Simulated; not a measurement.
# PbO (Massicot): band gap by G0W0 on HSE06

Wanted: the fundamental gap of PbO (Massicot) with a many-body correction, and what it costs.

Program: an electronic-structure code. Level of theory: HSE06, then G0W0 on it, plane waves, PAW. Results are calculated unless marked as measured.

**Experimental background.**

- Gap 2.5 eV: literature experimental band gap; bulk crystal (literature value for beta-PbO) (quoted in “X-ray spectroscopic study of amorphous and polycrystalline PbO films, α-PbO, and β-PbO for direct conversion imaging”, 2017, pmc:5640621).

Report form: the programs' logs are mostly left out.

In doubt: masses and optical values from hybrid runs of this build are listed as unsure (step 3), which bears on the screening that GW takes from such a start.

## 1. The starting structure

Symmetry: Pbcm, No. 57, orthorhombic system. The conventional cell has a = 5.893 Å, b = 5.490 Å, c = 4.753 Å, α = 90.00°, β = 90.00°, γ = 90.00°. Nearest to Pb lie 4 O at 2.22 to 2.48 Å. O has 4 Pb at 2.22 to 2.48 Å nearest. Farther neighbours and most contacts between anions are not listed.

The cell and positions come from the Crystallography Open Database and are kept as given unless a step says otherwise. Spin-orbit coupling is left out unless a step names it.

## 2. The starting point: HSE06

HSE06 mixes in a quarter of exact exchange at short range. Exchange couples all pairs of k points, which makes a full band path dear, so levels are read on the mesh and at chosen points.

This step: DFT, HSE06, plane waves, PAW; PAW set soft_1.

Contents of input.yaml:

```yaml
crystal:
  lattice:
    - [5.8931, 0.0, 0.0]
    - [0.0, 5.4904, 0.0]
    - [0.0, 0.0, 4.7528]
  atoms:
    - { symbol: Pb, position: [0.2297, 0.9884, 0.25] }
    - { symbol: Pb, position: [0.7703, 0.0116, 0.75] }
    - { symbol: Pb, position: [0.2297, 0.5116, 0.75] }
    - { symbol: Pb, position: [0.7703, 0.4884, 0.25] }
    - { symbol: O, position: [0.8653, 0.0917, 0.25] }
    - { symbol: O, position: [0.1347, 0.9083, 0.75] }
    - { symbol: O, position: [0.8653, 0.4083, 0.75] }
    - { symbol: O, position: [0.1347, 0.5917, 0.25] }
kpoints:
  mp_grid: { grid: [4, 4, 4] }
  band_path:
    path:
      - [0.0, 0.0, 0.0]
      - [0.5, 0.0, 0.0]
      - [0.5, 0.5, 0.0]
      - [0.0, 0.5, 0.0]
      - [0.0, 0.0, 0.5]
      - [0.5, 0.0, 0.5]
      - [0.5, 0.5, 0.5]
      - [0.0, 0.5, 0.5]
      - [0.5, 0.5, 0.35]
    npoints: 1
hamiltonian:
  xc: hse06
  pseudopotentials: { kind: paw, paw: { folder: soft_1 } }
scf:
  occupations: { method: fixed }
  n_extra_bands: 6
output:
  eigenvalues: true
```

Launch:

```bash
> dft run input.yaml --threads 2 --pin off --max-ram 92160MiB --backend cuda --events-out ev --progress --plain --runs-dir out --devices 1 --max-vram 13GiB
```

Wall time 51 s (1 × NVIDIA H100 80GB HBM3 (shared by 6 runs) with 2 threads of AMD EPYC 7R13 (Zen 3), shared host); peak memory 1.8 GiB.

Numbers from this step:

| Quantity | Value |
| --- | --- |
| gap | 3.006 eV |
| valence top at | Γ |
| conduction bottom at | k = (0.500, 0.500, 0.350) |
| least direct gap | 3.312 eV |
| exact-exchange fraction | 0.25 |

The gap is indirect, with the least direct gap 0.31 eV higher.

## 3. G0W0 on the 4×4×4 mesh

G0W0 replaces the xc potential by the self-energy, built once from these orbitals. Only a window of levels is corrected, while the sums run over the empty bands that the input names. This step takes PAW set soft_1 files.

This step: G0W0 on HSE06, plane waves, PAW; PAW set soft_1.

input.yaml, the sections that differ from step 2:

```yaml
kpoints:
  mp_grid: { grid: [4, 4, 4] }
scf:
  occupations: { method: fixed }
gw:
  n_empty_bands: 459
  ecut_chi: 120
  qp_bands: [v2, c2]
  qp_kpoints: band_edges
  screening: { model: contour_deformation }
# crystal, hamiltonian: as in step 2
# output: removed
```

Elapsed: 3.5 min, on 1 × NVIDIA H100 80GB HBM3 (shared by 6 runs) with 2 threads; peak memory 3.2 GiB.

Numbers from this step:

```
bands summed                                 : 499
RPA ε∞ on this mesh (eigenvalues)            : 4.787, 4.917, 5.131
plane waves in the screening matrix          : 463
q-points in the mesh                         : 64
G0W0 gap on the mesh                         : 3.413 eV
k of the valence top                         : 0, 0, 0
k of the conduction bottom                   : -0.5, -0.5, 0.25
starting gap on the mesh                     : 3.310 eV
Z at the valence top                         : 0.7731
Z at the conduction bottom                   : 0.8271
least direct G0W0 gap on the computed points : 3.821 eV
```

The gap on the mesh goes from 3.31 eV to 3.41 eV, a correction of +0.10 eV. Between the two edge states, bare exchange in place of the xc potential would open the gap by 5.94 eV, and correlation takes back 5.84 eV. The start differs from the 3.01 eV found before because this mesh misses an edge.

Limits: finite bands, cutoff and mesh; no spin-orbit coupling. v1 is the top filled band, c1 the lowest empty one. The levels before and after the correction (eV, zero at the valence-band top of each column):

|  | conduction bottom | valence top |
| --- | --- | --- |
| HSE06 | 3.31 | 0.00 |
| G0W0 | 3.41 | 0.00 |

|  | level | occupation | energy (eV) |
| --- | --- | --- | --- |
| HSE06 | Γ v2 | 2 | -0.455 |
| HSE06 | Γ v1 | 2 | 0.000 |
| HSE06 | Γ c1 | 0 | 4.355 |
| HSE06 | Γ c2 | 0 | 4.962 |
| HSE06 | (-0.5 -0.5 0.25) v2-v1 | 2 | -0.425 |
| HSE06 | (-0.5 -0.5 0.25) c1-c2 | 0 | 3.310 |
| G0W0 | Γ v2 | 2 | -0.470 |
| G0W0 | Γ v1 | 2 | 0.000 |
| G0W0 | Γ c1 | 0 | 4.505 |
| G0W0 | Γ c2 | 0 | 5.281 |
| G0W0 | (-0.5 -0.5 0.25) v2-v1 | 2 | -0.471 |
| G0W0 | (-0.5 -0.5 0.25) c1-c2 | 0 | 3.413 |

Mean over the mesh in bins of 0.25 1/Å. Table of static inverse dielectric function, diagonal by length of q+G:

| length of q+G (Å⁻¹) | static inverse dielectric function, diagonal |
| --- | --- |
| 0.29 | 0.228 |
| 0.49 | 0.262 |
| 0.76 | 0.329 |
| 1.01 | 0.400 |
| 1.26 | 0.470 |
| 1.50 | 0.535 |
| 1.76 | 0.598 |
| 2.00 | 0.651 |
| 2.25 | 0.703 |
| 2.50 | 0.750 |
| 2.75 | 0.791 |
| 3.00 | 0.825 |
| 3.25 | 0.852 |
| 3.50 | 0.875 |
| 3.75 | 0.894 |
| 4.00 | 0.910 |
| 4.25 | 0.924 |
| 4.50 | 0.936 |
| 4.75 | 0.947 |
| 5.00 | 0.956 |
| 5.25 | 0.964 |
| 5.50 | 0.970 |

The parts of the quasiparticle energy at the two band edges (eV; QP = start + Σx + Σc − Vxc):

| run | edge | start | Σx | Σc | Vxc | Z | QP |
| --- | --- | --- | --- | --- | --- | --- | --- |
| G0W0 | valence top | 7.75 | -22.55 | 2.74 | -19.90 | 0.77 | 7.84 |
| G0W0 | conduction bottom | 11.06 | -8.75 | -3.10 | -12.04 | 0.83 | 11.26 |

For a hybrid start, Vxc holds its share of exact exchange.

## 4. Outcome

| Property | Result |
| --- | --- |
| HSE06 gap | 3.01 eV, indirect |
| G0W0 gap on the mesh | 3.41 eV, from k = Γ to k = (-0.500, -0.500, 0.250) |
| GW settings | 4×4×4 mesh, 459 empty bands, screening to 120 eV, PAW set soft_1 files |
| known limits | not at the basis limit; no spin-orbit coupling |

What this shows: The starting gap on the GW mesh lies 0.30 eV above that of the first step, which used other files or more points, so the gap over the zone is lower by roughly that much. The correction moves the gap on the mesh from 3.31 eV to 3.41 eV (+0.10 eV): the valence edge shifts by +0.10 eV and the conduction edge by +0.20 eV on the run's own scale. Z is 0.77 and 0.83 at the edges, as usual for well-defined quasiparticles. The GW step took 3.5 min, about 4.1 times the 51 s of the HSE06 step. Bands and cutoff are finite, so the gap is not at the basis limit. The miss can reach some tenths of an eV and take either sign; the mesh is an error of its own. Against experiment, by G0W0@HSE06: the gap of 3.41 eV lies +0.91 eV from the measured 2.5 eV (kind not stated, quoted 2017). The calculation has static nuclei and no excitons; a measured gap holds zero-point and thermal motion, which mostly lowers it. A miss this large is more than these effects usually give: tightly bound excitons can cover part of it, absorption edges can read low, one-shot GW can overshoot, and the runs shown don't tell these apart. With atoms this heavy the missing spin-orbit coupling can matter too. Where an edge is built on 6p states of lead, bismuth or thallium, scalar-relativistic gaps usually stand too wide, by a few tenths to over one eV.

[Paths, hosts, dates, memory and timing lines, banners, echoed tables and standing remarks are left out of the program output.]

[Logs are printed without paths, hosts, clocks, repeated set-up lines and the standing remarks that a program may print on its own settings, such as how far it seeks lower states.]

[Runs of the session that timed out or met a known fault of the program may be left out.]

[Cells called generated may have been cut or substituted from an entry of the Crystallography Open Database or the Materials Project.]

[Hosts, paths, dates, database ids (printed as entryN), source tags and the programs' standing remarks are cut or masked in the printed files.]
